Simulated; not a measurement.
**Mg_i (8-fold void) (0) in a 54-atom cell of MgS (Fm-3m)**

How does the lattice of MgS (Fm-3m) respond to Mg_i (8-fold void) at charge 0, and which states lie at the filling edge? The model is a cell of 54 host atoms with 1 Mg put in.

Program: an electronic-structure code. Level of theory: plane-wave PAW DFT, PBEsol; relaxation and single points of a defect supercell. Results are calculated unless marked as measured.

### 1. The structure

The cell holds 55 atoms: 28 Mg and 27 S. Its edges and angles: a = 10.992 Å, b = 10.992 Å, c = 10.992 Å, α = 60.0°, β = 60.0°, γ = 60.0°. It derives from MgS (space group Fm-3m). Nearest the centre at fractional (0.250, 0.250, 0.917): Mg55 at 0.00 Å, Mg25 at 2.24 Å, S2 at 2.24 Å, S12 at 2.24 Å, Mg19 at 2.24 Å, Mg7 at 2.24 Å, S24 at 2.24 Å, Mg29 at 2.24 Å.

Known beforehand: the electronic dielectric constant, 5.53, and the static one, 14.81, from a response run on this crystal (DFPT, PBEsol) at that run's own cell.

The cell's shortest repeat is 11.0 Å.

The total moment is held at 2 μB.

### 2. Geometry, PBEsol

Each atom starts 0.05 Å or so off its site in a random direction: a symmetric start keeps its symmetry, and would miss off-centre moves and Jahn–Teller distortions. Forces are taken at one point at (¼, ¼, ¼). The moment is locked at 2 μB to get this spin state; other moments, where tried, are runs of their own.

File q0_M2.relax/input.yaml:

```yaml
crystal:
  lattice:
    - [0.0, 7.77285385, 7.77285385]
    - [7.77285385, 0.0, 7.77285385]
    - [7.77285385, 7.77285385, 0.0]
  atoms:
    - { symbol: Mg, position: [0.0, 0.0, 0.0] }
    - { symbol: S, position: [0.16666667, 0.16666667, 0.16666667] }
    - { symbol: Mg, position: [0.0, 0.0, 0.33333333] }
    - { symbol: S, position: [0.16666667, 0.16666667, 0.5] }
    - { symbol: Mg, position: [0.0, 0.0, 0.66666667] }
    - { symbol: S, position: [0.16666667, 0.16666667, 0.83333333] }
    - { symbol: Mg, position: [0.0, 0.33333333, 0.0] }
    - { symbol: S, position: [0.16666667, 0.5, 0.16666667] }
    - { symbol: Mg, position: [0.0, 0.33333333, 0.33333333] }
    - { symbol: S, position: [0.16666667, 0.5, 0.5] }
    - { symbol: Mg, position: [0.0, 0.33333333, 0.66666667] }
    - { symbol: S, position: [0.16666667, 0.5, 0.83333333] }
    - { symbol: Mg, position: [0.0, 0.66666667, 0.0] }
    - { symbol: S, position: [0.16666667, 0.83333333, 0.16666667] }
    - { symbol: Mg, position: [0.0, 0.66666667, 0.33333333] }
    - { symbol: S, position: [0.16666667, 0.83333333, 0.5] }
    - { symbol: Mg, position: [0.0, 0.66666667, 0.66666667] }
    - { symbol: S, position: [0.16666667, 0.83333333, 0.83333333] }
    - { symbol: Mg, position: [0.33333333, 0.0, 0.0] }
    - { symbol: S, position: [0.5, 0.16666667, 0.16666667] }
    - { symbol: Mg, position: [0.33333333, 0.0, 0.33333333] }
    - { symbol: S, position: [0.5, 0.16666667, 0.5] }
    - { symbol: Mg, position: [0.33333333, 0.0, 0.66666667] }
    - { symbol: S, position: [0.5, 0.16666667, 0.83333333] }
    - { symbol: Mg, position: [0.33333333, 0.33333333, 0.0] }
    - { symbol: S, position: [0.5, 0.5, 0.16666667] }
    - { symbol: Mg, position: [0.33333333, 0.33333333, 0.33333333] }
    - { symbol: S, position: [0.5, 0.5, 0.5] }
    - { symbol: Mg, position: [0.33333333, 0.33333333, 0.66666667] }
    - { symbol: S, position: [0.5, 0.5, 0.83333333] }
    - { symbol: Mg, position: [0.33333333, 0.66666667, 0.0] }
    - { symbol: S, position: [0.5, 0.83333333, 0.16666667] }
    - { symbol: Mg, position: [0.33333333, 0.66666667, 0.33333333] }
    - { symbol: S, position: [0.5, 0.83333333, 0.5] }
    - { symbol: Mg, position: [0.33333333, 0.66666667, 0.66666667] }
    - { symbol: S, position: [0.5, 0.83333333, 0.83333333] }
    - { symbol: Mg, position: [0.66666667, 0.0, 0.0] }
    - { symbol: S, position: [0.83333333, 0.16666667, 0.16666667] }
    - { symbol: Mg, position: [0.66666667, 0.0, 0.33333333] }
    - { symbol: S, position: [0.83333333, 0.16666667, 0.5] }
    - { symbol: Mg, position: [0.66666667, 0.0, 0.66666667] }
    - { symbol: S, position: [0.83333333, 0.16666667, 0.83333333] }
    - { symbol: Mg, position: [0.66666667, 0.33333333, 0.0] }
    - { symbol: S, position: [0.83333333, 0.5, 0.16666667] }
    - { symbol: Mg, position: [0.66666667, 0.33333333, 0.33333333] }
    - { symbol: S, position: [0.83333333, 0.5, 0.5] }
    - { symbol: Mg, position: [0.66666667, 0.33333333, 0.66666667] }
    - { symbol: S, position: [0.83333333, 0.5, 0.83333333] }
    - { symbol: Mg, position: [0.66666667, 0.66666667, 0.0] }
    - { symbol: S, position: [0.83333333, 0.83333333, 0.16666667] }
    - { symbol: Mg, position: [0.66666667, 0.66666667, 0.33333333] }
    - { symbol: S, position: [0.83333333, 0.83333333, 0.5] }
    - { symbol: Mg, position: [0.66666667, 0.66666667, 0.66666667] }
    - { symbol: S, position: [0.83333333, 0.83333333, 0.83333333] }
    - { symbol: Mg, position: [0.25, 0.25, 0.916667] }
  host:
    repeats: [3, 3, 3]
    atoms:
      - { symbol: Mg, position: [0.0, 0.0, 0.0] }
      - { symbol: S, position: [0.5, 0.5, 0.5] }
basis:
  ecutwfc: 420
  xc_grid: 2
hamiltonian:
  xc: pbesol
kpoints:
  mp_grid: { grid: [1, 1, 1], shift: [0.25, 0.25, 0.25] }
magnetization:
  spin_polarized: true
  initial_magnetization: 2
  spin_locking: { lock_magnetization: hard }
scf:
  occupations: { method: fixed }
  max_iter: 100
output:
  forces: true
  charged_corrections:
    epsilon: 5.53
    static_epsilon: 14.81
    defect_position: [0.25, 0.25, 0.916667]
relax:
  f_tol: 0.02
  max_steps: 80
  random_displacement: { amplitude: 0.05, seed: 3258 }
checkpoint:
  write: "../q0_M2.relax.run"
  compress: false
  write_wavefunctions: true
  write_every: 100000
```

Started as:

```console
$ dft run input.yaml --threads 4 --pin off --max-ram 7536MiB --backend cpu --events-out ev --progress --plain --runs-dir out
```

Numbers of over 12 decimals in the logs are rounded to 6 here.

Output:

```text
[... repeated set-up lines and file paths are left out, and long positions are rounded to six places ...]
Engine: dft, aarch64-unknown-linux-gnu
Pseudopotentials: kind: paw
Pseudopotential: Mg, paw, valence charge 10, recommended cutoff 420 eV (normal), Mg.paw
Pseudopotential: S, paw, valence charge 6, recommended cutoff 420 eV (normal), S.paw
Functional definition: PBEsol
  exchange = pbesol_x
  correlation = pbesol_c
Crystal: 55 atoms, lattice volume = 939.229 Å³
Basis set: ecut = 420 eV, 18197 PW (Γ), exchange–correlation on 150×150×150 points (8 copies of the dense FFT grid, shifted against one another)
Bands: 277, of which v1, the nominal top of the filled ones, is band 221 counted from 1 (220 counted from 0)
Symmetry: 1 space group operations
k-points: 1
Non-local potential: Mg, projectors of the file, l = 0: 3, l = 1: 2, l = 2: 1
Non-local potential: S, projectors of the file, l = 0: 2, l = 1: 2, l = 2: 2
PAW form: soft (Blöchl's): semilocal exchange-correlation on the pseudo side does not see the compensation charge
PAW frozen core: Mg, regenerated for the run's functional, and the local potential with it (the file was generated under x = pbe(κ = 0.804, μ = 0.219515), c = pbe(β = 0.066725))
PAW frozen core: S, regenerated for the run's functional, and the local potential with it (the file was generated under x = pbe(κ = 0.804, μ = 0.219515), c = pbe(β = 0.066725))
PAW one-centre angular grid: Mg, 110 points (default); XC on 64 Gauss nodes
PAW one-centre angular grid: S, 110 points (default); XC on 64 Gauss nodes
Initial density: superposition of atomic densities (chi_scale 0.1, normalization cell, long waves kept (reshape's long-wave potential 0.15 eV rms))
Starting moments: Σ|m| = 2 μB on 55 of 55 sites
Initial wavefunctions: pseudopotential atomic-orbital guess
Functional: x = pbesol(κ = 0.804, μ = 0.123457), c = pbesol(β = 0.046)
iter 1 solved again at ethr=3.09e-3 eV; its pass at ethr=3.10e-3 eV (dr2=1.37e1 eV) is discarded
SCF iter   1: F=—  HF=-77499.749696 eV  |F-HF|=—  |Δ(HF+E_count)|=         —  Δρ=2.00e-2 (↑1.65e-2 ↓2.00e-2)  dr2=1.40e1  dr2_m=1.36e-1  M=2.000 μB ∫|m|=2.003 μB  β_m=0.30  ethr=3.09e-3  ⟨swp⟩=1.0  Hψ=2216  notcnv=0  defer=94
preconditioner: auto → Resta (q_TF=auto, 2.406 Å⁻¹)  ε∞=3.9  [insulator: Δε(μ)=0.048 eV  Ē_g=10.512 eV  n_scr=228 (ndim 8)  ℏωp=17.9 eV  f_vac=0.000  ε∞_Penn≈3.9]
spin=Collinear: Resta preconditioning applied to the charge; magnetization (m = ρ↑ − ρ↓) channel mixes plain (no charge-response kernel on spin).
SCF iter   2: F=—  HF=-77497.959394 eV  |F-HF|=—  |Δ(HF+E_count)|=    1.79e0  Δρ=1.39e-2 (↑1.13e-2 ↓1.39e-2)  dr2=5.65e0  dr2_m=6.14e-2  M=2.000 μB ∫|m|=2.004 μB  β_m=0.57  ethr=3.09e-3  ⟨swp⟩=3.0  Hψ=598  notcnv=0  defer=106
SCF iter   3: F=—  HF=-77497.429244 eV  |F-HF|=—  |Δ(HF+E_count)|=   5.30e-1  Δρ=2.82e-3 (↑2.57e-3 ↓2.82e-3)  dr2=1.97e-1  dr2_m=1.48e-3  M=2.000 μB ∫|m|=2.047 μB  β_m=0.75  ethr=1.28e-3  ⟨swp⟩=3.0  Hψ=815  notcnv=0  defer=105
SCF iter   4: F=—  HF=-77497.506777 eV  |F-HF|=—  |Δ(HF+E_count)|=   7.75e-2  Δρ=1.25e-3 (↑1.25e-3 ↓4.97e-4)  dr2=5.07e-2  dr2_m=3.12e-3  M=2.000 μB ∫|m|=2.079 μB  β_m=0.67  ethr=4.46e-5  ⟨swp⟩=3.0  Hψ=784  notcnv=0  defer=108
SCF iter   5: F=—  HF=-77497.506579 eV  |F-HF|=—  |Δ(HF+E_count)|=   1.98e-4  Δρ=6.68e-4 (↑6.68e-4 ↓2.43e-4)  dr2=1.37e-2  dr2_m=9.15e-4  M=2.000 μB ∫|m|=2.083 μB  β_m=0.61  ethr=1.15e-5  ⟨swp⟩=3.0  Hψ=652  notcnv=0  defer=108
SCF iter   6: F=—  HF=-77497.506753 eV  |F-HF|=—  |Δ(HF+E_count)|=   1.74e-4  Δρ=2.35e-4 (↑2.35e-4 ↓1.14e-4)  dr2=1.64e-3  dr2_m=9.98e-5  M=2.000 μB ∫|m|=2.085 μB  β_m=0.75  ethr=3.10e-6  ⟨swp⟩=2.0  Hψ=540  notcnv=0  defer=108
SCF iter   7: F=—  HF=-77497.506642 eV  |F-HF|=—  |Δ(HF+E_count)|=   1.11e-4  Δρ=3.64e-5 (↑3.64e-5 ↓3.26e-5)  dr2=3.82e-5  dr2_m=9.04e-7  M=2.000 μB ∫|m|=2.087 μB  β_m=0.87  ethr=3.70e-7  ⟨swp⟩=2.0  Hψ=590  notcnv=0  defer=105
SCF iter   8: F=—  HF=-77497.506668 eV  |F-HF|=—  |Δ(HF+E_count)|=   2.63e-5  Δρ=1.53e-5 (↑1.53e-5 ↓7.37e-6)  dr2=8.88e-6  dr2_m=3.93e-7  M=2.000 μB ∫|m|=2.088 μB  β_m=0.92  ethr=2.26e-9  ⟨swp⟩=4.5  Hψ=1629  notcnv=0
SCF iter   9: F=—  HF=-77497.506668 eV  |F-HF|=—  |Δ(HF+E_count)|=   3.92e-7  Δρ=1.58e-5 (↑1.58e-5 ↓2.06e-6)  dr2=7.14e-6  dr2_m=5.41e-7  M=2.000 μB ∫|m|=2.088 μB  β_m=0.96  ethr=2.01e-9  ⟨swp⟩=3.5  Hψ=1341  notcnv=0
SCF iter  10: F=—  HF=-77497.506668 eV  |F-HF|=—  |Δ(HF+E_count)|=   1.41e-8  Δρ=1.30e-5 (↑1.30e-5 ↓1.30e-6)  dr2=5.54e-6  dr2_m=3.57e-7  M=2.000 μB ∫|m|=2.088 μB  β_m=0.98  ethr=1.62e-9  ⟨swp⟩=3.0  Hψ=1072  notcnv=0
SCF iter  11: F=-77497.506668 eV  HF=-77497.506668 eV  |F-HF|=2.00e-8  |Δ(HF+E_count)|=   2.00e-7  Δρ=9.96e-7 (↑9.96e-7 ↓5.75e-7)  dr2=3.13e-8  dr2_m=1.76e-9  M=2.000 μB ∫|m|=2.088 μB  ethr=1.25e-9  ⟨swp⟩=3.0  Hψ=1075  notcnv=0
SCF 1 converged in 11 iterations: F = -77497.506668 eV  dr2 = 3.13e-8
  greatest PAW one-centre occupation: 1.001 electrons in one spin orbital (limit 2), on the Mg atom at site 54 (counted from 0), in its partial waves of l = 1
relax step   1: F+E_penalty+E_count = -77497.50666825 eV  Δ(F+E_penalty+E_count) = +0.000e0 eV  max|allowed force component| = 2.879e0 eV/Å  Δτ_max = 0.0000 Å  (11 SCF iters, dr2 threshold 1.00e-5 eV, accepted)
[... the SCF cycles and remarks between the steps are left out from here to the last step ...]
relax step   2: F+E_penalty+E_count = -77500.07275279 eV  Δ(F+E_penalty+E_count) = -2.566e0 eV  max|allowed force component| = 1.313e0 eV/Å  Δτ_max = 0.1937 Å  (6 SCF iters, dr2 threshold 1.00e-4 eV, accepted)
relax step   3: F+E_penalty+E_count = -77501.10760278 eV  Δ(F+E_penalty+E_count) = -1.035e0 eV  max|allowed force component| = 4.259e-1 eV/Å  Δτ_max = 0.2000 Å  (6 SCF iters, dr2 threshold 1.00e-4 eV, accepted)
relax step   4: F+E_penalty+E_count = -77501.25008421 eV  Δ(F+E_penalty+E_count) = -1.425e-1 eV  max|allowed force component| = 3.647e-1 eV/Å  Δτ_max = 0.2000 Å  (6 SCF iters, dr2 threshold 1.91e-5 eV, accepted)
relax step   5: F+E_penalty+E_count = -77501.24199310 eV  Δ(F+E_penalty+E_count) = +8.091e-3 eV  max|allowed force component| = 1.858e-1 eV/Å  Δτ_max = 0.2000 Å  (7 SCF iters, dr2 threshold 1.40e-5 eV, rejected (line search))
relax step   6: F+E_penalty+E_count = -77501.28248240 eV  Δ(F+E_penalty+E_count) = -3.240e-2 eV  max|allowed force component| = 7.394e-2 eV/Å  Δτ_max = 0.0807 Å  (8 SCF iters, accepted)
relax step   7: F+E_penalty+E_count = -77501.28506940 eV  Δ(F+E_penalty+E_count) = -2.587e-3 eV  max|allowed force component| = 3.579e-2 eV/Å  Δτ_max = 0.0200 Å  (6 SCF iters, accepted)
relax step   8: F+E_penalty+E_count = -77501.28285319 eV  Δ(F+E_penalty+E_count) = +2.216e-3 eV  max|allowed force component| = 6.192e-2 eV/Å  Δτ_max = 0.0857 Å  (7 SCF iters, rejected (line search))
SCF iter   1: F=—  HF=-77501.287890 eV  |F-HF|=—  |Δ(HF+E_count)|=         —  Δρ=7.67e-4 (↑7.67e-4 ↓7.42e-4)  dr2=1.65e-2  dr2_m=1.06e-3  M=2.000 μB ∫|m|=2.066 μB  β_m=0.30  ethr=3.71e-5  ⟨swp⟩=5.5  Hψ=1143  notcnv=0  defer=108
SCF iter   2: F=—  HF=-77501.287308 eV  |F-HF|=—  |Δ(HF+E_count)|=   5.82e-4  Δρ=5.42e-4 (↑5.42e-4 ↓5.34e-4)  dr2=7.39e-3  dr2_m=5.17e-4  M=2.000 μB ∫|m|=2.066 μB  β_m=0.62  ethr=3.73e-6  ⟨swp⟩=2.0  Hψ=595  notcnv=0  defer=107
SCF iter   3: F=—  HF=-77501.287318 eV  |F-HF|=—  |Δ(HF+E_count)|=   9.78e-6  Δρ=7.25e-5 (↑7.25e-5 ↓7.11e-5)  dr2=1.64e-4  dr2_m=5.68e-6  M=2.000 μB ∫|m|=2.066 μB  β_m=0.75  ethr=1.67e-6  ⟨swp⟩=2.5  Hψ=773  notcnv=0  defer=108
SCF iter   4: F=—  HF=-77501.287345 eV  |F-HF|=—  |Δ(HF+E_count)|=   2.76e-5  Δρ=1.61e-5 (↑1.43e-5 ↓1.61e-5)  dr2=7.30e-6  dr2_m=4.03e-7  M=2.000 μB ∫|m|=2.066 μB  β_m=0.84  ethr=3.71e-8  ⟨swp⟩=2.0  Hψ=846  notcnv=0  defer=104
SCF iter   5: F=—  HF=-77501.286995 eV  |F-HF|=—  |Δ(HF+E_count)|=   3.51e-4  Δρ=4.19e-6 (↑4.19e-6 ↓3.51e-6)  dr2=5.92e-7  dr2_m=4.34e-8  M=2.000 μB ∫|m|=2.066 μB  β_m=0.88  ethr=1.65e-9  ⟨swp⟩=2.0  Hψ=896  notcnv=0  defer=100
iter 6 did not close the SCF: its close was put off for a magnetic moment that had not settled (scf_convergence_deferred on its scf_iter line)
SCF iter   6: F=-77501.286995 eV  HF=-77501.286995 eV  |F-HF|=2.90e-9  |Δ(HF+E_count)|=   9.02e-8  Δρ=9.72e-7 (↑9.72e-7 ↓8.34e-7)  dr2=2.87e-8  dr2_m=1.21e-9  M=2.000 μB ∫|m|=2.066 μB  β_m=0.94  ethr=2.26e-11  ⟨swp⟩=4.0  Hψ=1671  notcnv=0
SCF iter   7: F=-77501.286995 eV  HF=-77501.286995 eV  |F-HF|=6.26e-10  |Δ(HF+E_count)|=   3.67e-9  Δρ=1.98e-7 (↑1.64e-7 ↓1.98e-7)  dr2=1.71e-9  dr2_m=5.53e-11  M=2.000 μB ∫|m|=2.066 μB  ethr=6.50e-12  ⟨swp⟩=1.0  Hψ=1404  notcnv=0
SCF 9 converged in 7 iterations: F = -77501.286995 eV  dr2 = 1.71e-9
relax step   9: F+E_penalty+E_count = -77501.28699474 eV  Δ(F+E_penalty+E_count) = -1.925e-3 eV  max|allowed force component| = 1.240e-2 eV/Å  Δτ_max = 0.0324 Å  (7 SCF iters, accepted)
NSCF: frozen V_eff on 1 k-points
the band table was solved once a step of the walk had ended and its energy, with any forces and stress, was formed, with the checks that follow a solve (2291 applications of the Hamiltonian). They found nothing against the state; [...]
SCF converged after 7 iterations
Stability checked in part: among states of this total moment the steps that led to this state did not find it unstable. No probe was made; neither looks for a lower state of another moment (fixed_total_moment; see scf.lower_state_search)
Magnetization: 2.0000 μB (222.0000 up, 220.0000 down)
Absolute magnetization: 2.0678 μB (∫|ρ↑−ρ↓|, with the PAW one-centre terms)
Spin contamination: 0.0046 ħ² per cell (⟨S²⟩ above its minimum at these occupations)
Per-site moments (μB) at R_I (Å): [(0.011757, 1.053828), (0.032308, 0.955217), (0.00395589, 1.054362), [... 52 left out ...]
Free energy (F): -77501.286995 eV
Harris-Foulkes:  -77501.286995 eV  (|F-HF|=6.26e-10)
Internal energy: -77501.286995 eV  (E = F + TS)
E sigma→0 (E₀):  -77501.286995 eV
Fermi energy:    9.740259 (↑ 9.740259, ↓ 6.614841) eV
--- Per-component energies (eV) ---
  E_band       = -9096.497416
  E_kinetic    = 5107.779540
  E_local      = -46302.116753  (includes V_loc(G=0)·N_el)
  E_nonlocal   = 3454.015249
  E_hartree    = 16503.687059
  E_xc         = -3453.740650
  E_vxc        = -3474.045426  (∫ρ·V_xc dr)
  E_paw        = -23651.543164  (= ΣΔE_a)
  E_vpaw       = -889.504329  (= ΣTr[D̂ρ^β])
  E_aug_tail   = -0.000047  (compensation charges beyond the density's cutoff)
  E_ewald      = -29162.689004
  E_core_change = 3.320775  (= ΣΔE_core)
  E_smearing   = -0.000000  (= −TS)
  E_closure    = 0.000000  (closes the sum)
  Σ components = -77501.286995   (vs F -77501.286995, Δ=0.00e0)
--- Forces (eV/Å), atoms counted from 1 ---
  atom   1  Mg     0.00548269     0.00232204    -0.00742891
  atom   2  S     -0.00298891    -0.00948219     0.00704143
  [... 3 atoms left out ...]
  atom   6  S      0.00302215     0.00040234     0.00133860
  atom   7  Mg     0.00421503    -0.00181771    -0.00000618
  [... 1 atom left out ...]
  atom   9  Mg    -0.00307564    -0.00001198     0.00272674
  [... 2 atoms left out ...]
  atom  12  S      0.00147536    -0.00576283     0.00091287
  [... 6 atoms left out ...]
  atom  19  Mg    -0.00282483     0.00636344    -0.00440524
  [... 4 atoms left out ...]
  atom  24  S      0.00275457    -0.00496535    -0.00128018
  atom  25  Mg    -0.01055734    -0.00958277    -0.00270453
  [... 3 atoms left out ...]
  atom  29  Mg    -0.00041742     0.00238128     0.00368702
  [... 25 atoms left out ...]
  atom  55  Mg     0.01239793     0.01212724     0.00470055
  max |Σ_I F_I| component: 1.70e-6 eV/Å
--- Band table (eV) ---
  k-point 0 ↑: bands = ["-67.7765", "-67.7487", "-67.6928", "-67.6915", [... 269 left out ...] "14.0068", "14.0492", "14.1018", "14.2251"]
  k-point 0 ↓: bands = ["-67.7743", "-67.7475", "-67.6907", "-67.6831", [... 269 left out ...] "14.0675", "14.0827", "14.1368", "14.2603"]
--- Relaxed structure (9 steps of the walk, 7 accepted, 0 SCFs on fresh bases) ---
  F+E_penalty+E_count = -77501.28699474 eV   max|allowed force component| = 1.240e-2 eV/Å
  atoms:
    - { symbol: Mg, position: [0.002799, 0.004242, -0.005148] }
    - { symbol: S, position: [0.166399, 0.167421, 0.190394] }
    [... 3 atoms left out ...]
    - { symbol: S, position: [0.166340, 0.167647, 0.807578] }
    - { symbol: Mg, position: [-0.060540, 0.361054, 0.016368] }
    [... 1 atom left out ...]
    - { symbol: Mg, position: [-0.002770, 0.336199, 0.337471] }
    [... 2 atoms left out ...]
    - { symbol: S, position: [0.172732, 0.498758, 0.828968] }
    [... 6 atoms left out ...]
    - { symbol: Mg, position: [0.359615, -0.058793, 0.016267] }
    [... 4 atoms left out ...]
    - { symbol: S, position: [0.497331, 0.173987, 0.829061] }
    - { symbol: Mg, position: [0.343999, 0.345329, 0.011396] }
    [... 3 atoms left out ...]
    - { symbol: Mg, position: [0.344035, 0.345549, 0.632191] }
    [... 25 atoms left out ...]
    - { symbol: Mg, position: [0.228568, 0.230255, 0.936673] }
```

It took 3.6 min on 4 threads of Arm Neoverse V1, shared host; peak memory 2.9 GiB; 14 min of CPU time.

The steps of the relaxation:

```
step  energy less that of the first step (eV)  largest force component (eV/Å)
   1                                   0.0000                          2.8790
   2                                  -2.5661                          1.3128
   3                                  -3.6009                          0.4259
   4                                  -3.7434                          0.3647
   5                                  -3.7353                          0.1858
   6                                  -3.7758                          0.0739
   7                                  -3.7784                          0.0358
   8                                  -3.7762                          0.0619
   9                                  -3.7803                          0.0124
```

Relaxation steps 5, 8 were tried and not accepted.

The atoms that moved most (Å, from the sites as typed, ahead of the random displacement, the mean shift of all atoms taken out):

```csv
atom,dx,dy,dz,length
Mg7,0.339,-0.335,-0.258,0.542
Mg19,-0.334,0.339,-0.256,0.540
Mg55,-0.001,-0.003,-0.323,0.323
Mg25,0.178,0.179,0.173,0.307
Mg29,-0.176,-0.177,0.175,0.305
S6,-0.196,-0.195,0.002,0.276
S2,0.187,0.190,0.001,0.267
S32,0.002,0.107,0.020,0.109
```

The largest force component ends at 0.0124 eV/Å, within the tolerance of 0.02 eV/Å. The energy fell by 3.78 eV, counted from the randomly displaced start.

Neighbours of Mg55 at the end:

```
atom  distance (Å)
  S2         2.316
  S6         2.318
 S12         2.431
 S24         2.433
Mg19         2.615
 Mg7         2.615
Mg29         2.746
Mg25         2.752
```

[end of part 1 of 2]

[Logs are printed without paths, hosts, clocks, repeated set-up lines and the standing remarks that a program may print on its own settings, such as how far it seeks lower states.]

[Hosts, paths, dates, database ids (printed as entryN), source tags and the programs' standing remarks are cut or masked in the printed files.]

[A defect's name tells the site on which it was built; relaxed atoms can leave that site.]

[For some hosts the program warned that the k-mesh of the response run may be too coarse for force constants and the static dielectric constant; such warnings are not shown here.]
